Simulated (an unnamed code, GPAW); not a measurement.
## Accuracy in the optics of RbGeF3 (model structure)

Settings are changed, step by step, from a base run on RbGeF3 (model structure). The cell was made here by substitution or stacking, whether or not such a phase is known. It was built so: All Cs replaced by Rb and Pb replaced by Ge in the Pm-3m structure of CsPbF3. The cell is first relaxed with the unnamed code.

Method: DFT, RPBE, plane-wave PAW (GPAW data sets), scalar-relativistic, RPA, optical limit, in GPAW 26.7.0.

## Step 1: The starting structure

Symmetry: Pm-3m, No. 221, cubic system. The conventional cell has a = 4.392 Å, b = 4.392 Å, c = 4.392 Å, α = 90.00°, β = 90.00°, γ = 90.00°. Nearest to Rb lie 12 F at 3.11 Å. Nearest to Ge lie 6 F at 2.20 Å. F has 2 Ge at 2.20 Å and 4 Rb at 3.11 Å nearest. All Cs replaced by Rb and Pb replaced by Ge in the Pm-3m structure of CsPbF3. Farther neighbours and most contacts between anions are not listed.

## Step 2: Relaxation

Spectra hang on bond lengths, so the cell is first brought to its minimum.

This step: DFT, RPBE, plane-wave PAW, default files, scalar-relativistic, relaxation (unnamed code).

Contents of input.yaml:

```yaml
crystal:
  lattice:
    - [4.39179465, 0.0, 0.0]
    - [0.0, 4.39179465, 0.0]
    - [0.0, 0.0, 4.39179465]
  atoms:
    - { symbol: Rb, position: [0.5, 0.5, 0.5] }
    - { symbol: Ge, position: [0.0, 0.0, 0.0] }
    - { symbol: F, position: [0.0, 0.0, 0.5] }
    - { symbol: F, position: [0.0, 0.5, 0.0] }
    - { symbol: F, position: [0.5, 0.0, 0.0] }
kpoints:
  mp_grid: { grid: [5, 5, 5] }
scf:
  occupations: { method: fermi_dirac, width: 0.05 }
hamiltonian:
  xc: rpbe
output:
  forces: true
  stress: true
relax:
  f_tol: 0.02
  max_steps: 50
  cell: {}
```

The run is started by

```console
dft run input.yaml --threads 1 --pin off --max-ram 4096MiB --backend cpu --events-out ev --progress --plain --runs-dir out
```

Numbers of over 12 decimals in the logs are rounded to 6 here.

The program printed:

```text
Engine: dft, aarch64-unknown-linux-gnu
Pseudopotentials: kind: paw
Pseudopotential: Rb, paw, valence charge 9, recommended cutoff 420 eV (normal), Rb.paw
Pseudopotential: Ge, paw, valence charge 14, recommended cutoff 420 eV (normal), Ge.paw
Pseudopotential: F, paw, valence charge 7, recommended cutoff 420 eV (normal), F.paw
Functional definition: RPBE
  parameter kappa = 0.804
[...]
F+E_penalty+E_count = -10009.46531273 eV   max|allowed force component| = 4.122e-30 eV/Å   (the final SCF, on the basis selected at the relaxed cell)
  cell:  # Å, volume = 95.7030 Å³
    - [4.574130, 0, 0]
    - [0, 4.574130, 0]
    - [0, 0, 4.574130]
  atoms:
    - { symbol: Rb, position: [0.5, 0.5, 0.5] }
    - { symbol: Ge, position: [0, 0, 0] }
    - { symbol: F, position: [0, 0, 0.5] }
    - { symbol: F, position: [0, 0.5, 0] }
    - { symbol: F, position: [0.5, 0, 0] }
[key lines of the parts left out:]
SCF converged after 7 iterations
Free energy (F): -10009.465313 eV
Fermi energy:    5.911715 eV
P = ⅓ Tr σ = 0.0335 GPa (0.335 kbar)
```

It took 11 s on 1 thread of Arm Neoverse V2, shared host; peak memory 0.34 GiB.

Step by step:

```tsv
step	energy less that of the first step (eV)	largest force component (eV/Å)	pressure (GPa)	volume (Å³)
1	0.0000	0.0000	6.95	84.71
2	-0.1686	0.0000	0.67	92.93
3	-0.1688	0.0000	0.05	93.90
4	-0.1686	0.0000	0.00	93.99
5*	-0.2102	0.0000	0.85	93.99
6	-0.2115	0.0000	0.16	95.39
7	-0.2109	0.0000	0.01	95.70
8*	-0.2151	0.0000	0.03	95.70
```

Relaxation steps marked * repeat the geometry before them on a plane-wave basis chosen anew for their cell, so energy and pressure can jump there.

The run keeps the 48 symmetry operations that it works with, so distortions that break them were not tested.

```tsv
conventional cell, symmetrised	before	after	change
a (Å)	4.392	4.574	+4.2 %
b (Å)	4.392	4.574	+4.2 %
c (Å)	4.392	4.574	+4.2 %
volume (Å³/atom)	16.94	19.14	+13.0 %
```

The relaxed structure:

```xyz
5
Lattice="4.5741 0.0000 0.0000 0.0000 4.5741 0.0000 0.0000 0.0000 4.5741" Properties=species:S:1:pos:R:3 pbc="T T T"
Rb    2.2871    2.2871    2.2871
Ge    0.0000    0.0000    0.0000
F     0.0000    0.0000    2.2871
F     0.0000    2.2871    0.0000
F     2.2871    0.0000    0.0000
```

The relaxation ends with a pressure of 0.03 GPa.

## Step 3: Ground state

First the ground state: is it a metal or has it a gap?

This step: DFT, RPBE, plane-wave PAW (GPAW data sets), scalar-relativistic, ground state (GPAW 26.7.0).

Contents of gs.py:

```python
from ase import Atoms
from ase.dft.bandgap import bandgap
from gpaw import GPAW, PW, FermiDirac

atoms = Atoms(['Rb', 'Ge', 'F', 'F', 'F'],
              cell=[[4.57413002, 0.00000000, 0.00000000],
                    [0.00000000, 4.57413002, 0.00000000],
                    [0.00000000, 0.00000000, 4.57413002]],
              scaled_positions=[[0.50000000, 0.50000000, 0.50000000],
                                [0.00000000, 1.00000000, 1.00000000],
                                [1.00000000, 1.00000000, 0.50000000],
                                [0.00000000, 0.50000000, 1.00000000],
                                [0.50000000, 0.00000000, 0.00000000]],
              pbc=[True, True, True])
atoms.calc = GPAW(mode=PW(450), xc='RPBE', kpts={'size': (5, 5, 5), 'gamma': True},
                  occupations=FermiDirac(0.05), maxiter=150, txt='gs.txt')
print('energy (eV)', atoms.get_potential_energy())
print('Fermi level (eV)', atoms.calc.get_fermi_level())
print('valence electrons', atoms.calc.get_number_of_electrons())
print('gap (eV)', bandgap(atoms.calc, output=None)[0])
print('direct gap (eV)', bandgap(atoms.calc, direct=True, output=None)[0])
atoms.calc.write('gs.gpw')
```

The run is started by

```console
OMP_NUM_THREADS=1 python gs.py
```

The program printed:

```text
__  _  _
 | _ |_)|_||  |
 |__||  | ||/\| - 26.7.0

Versions:
  Python: 3.12.14
  ASE:    3.29.0
  Numpy:  2.5.5
  Scipy:  1.18.1
  Libxc:  7.0.0

Input parameters:
  mode=PW(ecut=450.000000),
  kpts=MonkhorstPack(size=(5, 5, 5), gamma=True),
  maxiter=150,
  occupations=Occupations(name='fermi-dirac', width=0.05, fixmagmom=False),
  xc=XC(name='RPBE')

Diagonalizing LCAO Hamiltonian
Converting LCAO to pw mode
[...]
|          9 |        -2.834 |     2.000 |
|         10 |        -2.834 |     2.000 |
[...]
|         19 |         8.857 |     0.000 |
|         20 |         8.857 |     0.000 |

Gap: 3.215 eV
Transition (v -> c):
  (s=0, k=9, n=16, [0.40, 0.40, 0.40]) -> (s=0, k=9, n=17, [0.40, 0.40, 0.40])
No difference between direct/indirect transitions

--- standard output ---
energy (eV) -20.190357
Fermi level (eV) 3.877114
valence electrons 34.0
gap (eV) 3.215346
direct gap (eV) 3.215346
[key lines of the parts left out:]
Converged in 9 steps
Free energy:     -20.190357
dipole moment: (-42.508491, -42.508491, -42.508491)  # |e|*Ang
```

This step gave:

* energy: -20.19 eV
* Fermi energy: 3.877 eV
* gap on the k-mesh: 3.215 eV
* direct gap on the mesh: 3.215 eV
* electrons: 34

There is a gap, 3.22 eV on this mesh (points off the mesh can give less), so no carriers' term is needed.

## Step 4: Bands for the response

The response needs many more empty bands than the density does.

This step: DFT, RPBE, plane-wave PAW (GPAW data sets), scalar-relativistic, bands at fixed density (GPAW 26.7.0).

Contents of nscf.py:

```python
from ase.dft.bandgap import bandgap
from gpaw import GPAW, FermiDirac

calc = GPAW('gs.gpw').fixed_density(kpts={'size': (6, 6, 6), 'gamma': True}, nbands=56, convergence={'bands': 50},
                                    occupations=FermiDirac(0.001), txt='nscf.txt')
print('gap (eV)', bandgap(calc, output=None)[0])
print('direct gap (eV)', bandgap(calc, direct=True, output=None)[0])
print('top band over the Fermi level (eV)', min(calc.get_eigenvalues(kpt=k)[49] for k in range(len(calc.get_ibz_k_points()))) - calc.get_fermi_level())
calc.write('full.gpw', mode='all')
```

The run is started by

```console
OMP_NUM_THREADS=1 python nscf.py
```

The program printed:

```text
Diagonalizing LCAO Hamiltonian
Converting LCAO to pw mode
convergence criteria:
- Maximum integral of absolute [eigenst]ate change: 4e-08 eV^2 / valence electron
maximum number of iterations: 150

SCF iterations
|iter     |      energy | eigst |  dens |
|iter:   1||             | +3.35 |       |
|iter:   2||             | +2.09 |       |
|iter:   3||             | +0.98 |       |
[...]
|iter:  10||             | -6.31 |       |
|iter:  11||             | -7.07 |       |
|iter:  12||             | -7.61c|       |
SCF steps: 12
  __  _  _
 | _ |_)|_||  |
 |__||  | ||/\| - 26.7.0

Versions:
  Python: 3.12.14
  ASE:    3.29.0
  Numpy:  2.5.5
  Scipy:  1.18.1
  Libxc:  7.0.0

Input parameters:
  mode=PW(ecut=450.000000),
  convergence={'bands': 50},
  gpts=array([24, 24, 24]),
  kpts=MonkhorstPack(size=(6, 6, 6), gamma=True),
  maxiter=150,
  nbands=56,
  occupations=Occupations(name='fermi-dirac', width=0.001, fixmagmom=False),
  parallel={},
  xc=XC(name='RPBE')

--- standard output ---
gap (eV) 2.260907
direct gap (eV) 2.260907
top band over the Fermi level (eV) 22.689185
```

Read-outs, printed or worked out from the files:

```
gap on the k-mesh      : 2.261 eV
direct gap on the mesh : 2.261 eV
```

## Step 5: Dielectric function, RPA

Transitions between filled and empty bands, summed over the zone, give the optical response, so mesh, band count and broadening shape it.

The induced potential is part of this response.

This step: DFT, RPBE, plane-wave PAW (GPAW data sets), scalar-relativistic, RPA, optical limit (GPAW 26.7.0).

Contents of df.py:

```python
from gpaw.response.df import DielectricFunction

df = DielectricFunction('full.gpw', frequencies={'type': 'nonlinear', 'domega0': 0.03, 'omega2': 8},
                        ecut=80,
                        eta=0.1,
                        nbands=50,
                        txt='df.txt')
for direction in ['x']:
    df.get_dielectric_function(xc='RPA', direction=direction, filename=f'df_{direction}.csv')
```

The run is started by

```console
OMP_NUM_THREADS=1 python df.py
```

The program printed:

```text
Using integrator: PointIntegrator
NonLinearFrequencyDescriptor(from 0.000 to 53.065 eV, 473 points)
Nonperiodic BCs:  [False False False]
Using integrator: PointIntegrator
NonLinearFrequencyDescriptor(from 0.000 to 53.065 eV, 473 points)
Nonperiodic BCs:  [False False False]

Calculating chi0 body with:
    Ground state adapter containing:
    Number of spins: 1
    Number of kpoints: 216
    Number of irreducible kpoints: 20
    Number of completely occupied states: 17
    Number of partially occupied states: 17

    Linear response parametrization:
    q_c: [0.0, 0.0, 0.0]
[...]
Calculating chi0 optical extensions with:
    Ground state adapter containing:
    Number of spins: 1
    Number of kpoints: 216
    Number of irreducible kpoints: 20
    Number of completely occupied states: 17
    Number of partially occupied states: 17

    Linear response parametrization:
    Number of frequency points: 473
    Planewave cutoff: 80.0
    Number of bands: 50
    Number of planewaves: 171
    Broadening (eta): 0.1
Integrating chi0 head and wings.

Symmetries of q_c:
    Direct symmetries (Uq -> q): 48
    Indirect symmetries (TUq -> q): 0
In total 48 allowed symmetries.

20 groups of equivalent kpoints. 90.740741% reduction.

Integral kind: spectral function wings
```

Read-outs, printed or worked out from the files:

| Item | Value |
| --- | --- |
| electronic dielectric constant ε∞, mean over x, y and z (by symmetry where fewer were run) | 3.127 |

The Im ε, E ∥ x has structure finer than the step of the table below, so its rows give means over 0.5 eV, whole bins alone (the curve runs from 0 to 15.0 eV). Peaks (eV: height): 3.64: 2.20, 4.16: 3.68, 4.84: 2.95, 5.32: 2.72, 6.18: 2.27, 7.21: 2.40, 8.39: 2.35.

Sum at mesh points, not converged in k; values under the direct gap are tails of Lorentzian lines. Table of Im ε, E ∥ x by photon energy; means over each step:

```tsv
photon energy (eV)	Im ε, E ∥ x
0.5	0.00921
1.0	0.0215
1.5	0.0461
2.0	0.254
2.5	0.518
3.0	1.17
3.5	1.73
4.0	2.34
4.5	2.20
5.0	2.59
5.5	1.93
6.0	1.69
6.5	1.32
7.0	1.81
7.5	1.67
8.0	1.40
8.5	1.80
9.0	0.829
9.5	0.602
10.0	0.684
10.5	0.799
11.0	0.767
11.5	1.04
12.0	1.44
12.5	1.14
13.0	0.894
13.5	0.860
14.0	1.19
14.5	1.00
```

## Step 6: Fewer bands

Transitions reach only as high as the empty bands summed, and the bands left out also lower the static response.

Edit df.py of step 5 so:

```diff
@@ -5,3 +5,3 @@
                         eta=0.1,
-                        nbands=50,
+                        nbands=28,
                         txt='df.txt')
```

The run is started by

```console
OMP_NUM_THREADS=1 python df.py
```

The program printed:

```text
Using integrator: PointIntegrator
NonLinearFrequencyDescriptor(from 0.000 to 39.674 eV, 434 points)
Nonperiodic BCs:  [False False False]
Using integrator: PointIntegrator
NonLinearFrequencyDescriptor(from 0.000 to 39.674 eV, 434 points)
Nonperiodic BCs:  [False False False]

Calculating chi0 body with:
    Ground state adapter containing:
    Number of spins: 1
    Number of kpoints: 216
    Number of irreducible kpoints: 20
    Number of completely occupied states: 17
    Number of partially occupied states: 17

    Linear response parametrization:
    q_c: [0.0, 0.0, 0.0]
[...]
Calculating chi0 optical extensions with:
    Ground state adapter containing:
    Number of spins: 1
    Number of kpoints: 216
    Number of irreducible kpoints: 20
    Number of completely occupied states: 17
    Number of partially occupied states: 17

    Linear response parametrization:
    Number of frequency points: 434
    Planewave cutoff: 80.0
    Number of bands: 28
    Number of planewaves: 171
    Broadening (eta): 0.1
Integrating chi0 head and wings.

Symmetries of q_c:
    Direct symmetries (Uq -> q): 48
    Indirect symmetries (TUq -> q): 0
In total 48 allowed symmetries.

20 groups of equivalent kpoints. 90.740741% reduction.

Integral kind: spectral function wings
```

Read-outs, printed or worked out from the files:

| Property | Result |
| --- | --- |
| electronic dielectric constant ε∞, mean over x, y and z (by symmetry where fewer were run) | 2.987 |

The runs together. The Im ε by photon energy; read off at these points:

```tsv
photon energy (eV)	base run	fewer bands
0.00	0	0
0.50	0.00910	0.00902
1.00	0.0211	0.0209
1.50	0.0440	0.0435
2.00	0.160	0.158
2.50	0.326	0.322
3.00	1.05	1.04
3.50	1.80	1.78
4.00	2.18	2.15
4.16	3.66	3.63
4.42	2.71	2.70
4.50	2.39	2.39
4.84	2.95	2.94
5.00	2.71	2.72
5.32	2.71	2.74
5.50	1.76	1.81
6.00	1.93	1.97
6.50	1.18	1.22
7.00	1.61	1.63
7.21	2.40	2.42
7.50	1.68	1.71
8.00	1.38	1.40
8.50	1.89	-
9.00	0.740	-
9.50	0.558	-
10.00	0.713	-
10.50	0.807	-
11.00	0.706	-
11.50	1.04	-
12.00	1.49	-
12.50	1.12	-
13.00	0.912	-
13.50	0.834	-
14.00	1.23	-
14.50	1.02	-
```

ε∞ goes from 3.13 to 2.99.

## Step 7: Local-field cutoff, 15 eV

The size of the dielectric matrix is changed.

Contents of df.py:

```python
from gpaw.response.df import DielectricFunction

df = DielectricFunction('full.gpw', frequencies={'type': 'nonlinear', 'domega0': 0.03, 'omega2': 8},
                        ecut=15,
                        eta=0.1,
                        nbands=50,
                        txt='df.txt')
for direction in ['x']:
    df.get_dielectric_function(xc='RPA', direction=direction, filename=f'df_{direction}.csv')
```

The run is started by

```console
OMP_NUM_THREADS=1 python df.py
```

The program printed:

```text
Using integrator: PointIntegrator
NonLinearFrequencyDescriptor(from 0.000 to 53.065 eV, 473 points)
Nonperiodic BCs:  [False False False]
Using integrator: PointIntegrator
NonLinearFrequencyDescriptor(from 0.000 to 53.065 eV, 473 points)
Nonperiodic BCs:  [False False False]

Calculating chi0 body with:
    Ground state adapter containing:
    Number of spins: 1
    Number of kpoints: 216
    Number of irreducible kpoints: 20
    Number of completely occupied states: 17
    Number of partially occupied states: 17

    Linear response parametrization:
    q_c: [0.0, 0.0, 0.0]
[...]
Calculating chi0 optical extensions with:
    Ground state adapter containing:
    Number of spins: 1
    Number of kpoints: 216
    Number of irreducible kpoints: 20
    Number of completely occupied states: 17
    Number of partially occupied states: 17

    Linear response parametrization:
    Number of frequency points: 473
    Planewave cutoff: 15.0
    Number of bands: 50
    Number of planewaves: 19
    Broadening (eta): 0.1
Integrating chi0 head and wings.

Symmetries of q_c:
    Direct symmetries (Uq -> q): 48
    Indirect symmetries (TUq -> q): 0
In total 48 allowed symmetries.

20 groups of equivalent kpoints. 90.740741% reduction.

Integral kind: spectral function wings
```

Numbers from this step:

* electronic dielectric constant ε∞, mean over x, y and z (by symmetry where fewer were run): 3.264

The local-field cutoff is low, so local fields may not be converged.

The Im ε has structure finer than the step of the table below, so its rows give means over 0.5 eV, whole bins alone (the curve runs from 0 to 15.0 eV). Peaks (eV: height): base run 3.64: 2.20, 4.16: 3.68, 4.84: 2.95, 5.32: 2.72, 6.18: 2.27, 7.21: 2.40, 8.39: 2.35; local-field cutoff, 15 eV 2.86: 2.29, 3.64: 2.42, 4.16: 4.02, 4.79: 3.14, 6.18: 2.21, 7.21: 2.51, 8.39: 2.38.

The runs together. The Im ε by photon energy; means over each step:

```tsv
photon energy (eV)	base run	local-field cutoff, 15 eV
0.5	0.00921	0.00990
1.0	0.0215	0.0231
1.5	0.0461	0.0496
2.0	0.254	0.273
2.5	0.518	0.563
3.0	1.17	1.26
3.5	1.73	1.92
4.0	2.34	2.59
4.5	2.20	2.33
5.0	2.59	2.71
5.5	1.93	1.82
6.0	1.69	1.68
6.5	1.32	1.29
7.0	1.81	1.91
7.5	1.67	1.71
8.0	1.40	1.49
8.5	1.80	1.82
9.0	0.829	0.843
9.5	0.602	0.630
10.0	0.684	0.734
10.5	0.799	0.902
11.0	0.767	0.902
11.5	1.04	1.23
12.0	1.44	1.68
12.5	1.14	1.29
13.0	0.894	0.979
13.5	0.860	1.06
14.0	1.19	1.44
14.5	1.00	0.933
```

ε∞ goes from 3.13 to 3.26.

(Part 1 of 2 ends here.)

[Machine, clock and banner lines and Python warnings are left out of the logs.]

[Logs are printed without paths, hosts, clocks, repeated set-up lines and the standing remarks that a program may print on its own settings, such as how far it seeks lower states.]

[Hosts, paths, dates, database ids (printed as entryN), source tags and the programs' standing remarks are cut or masked in the printed files.]
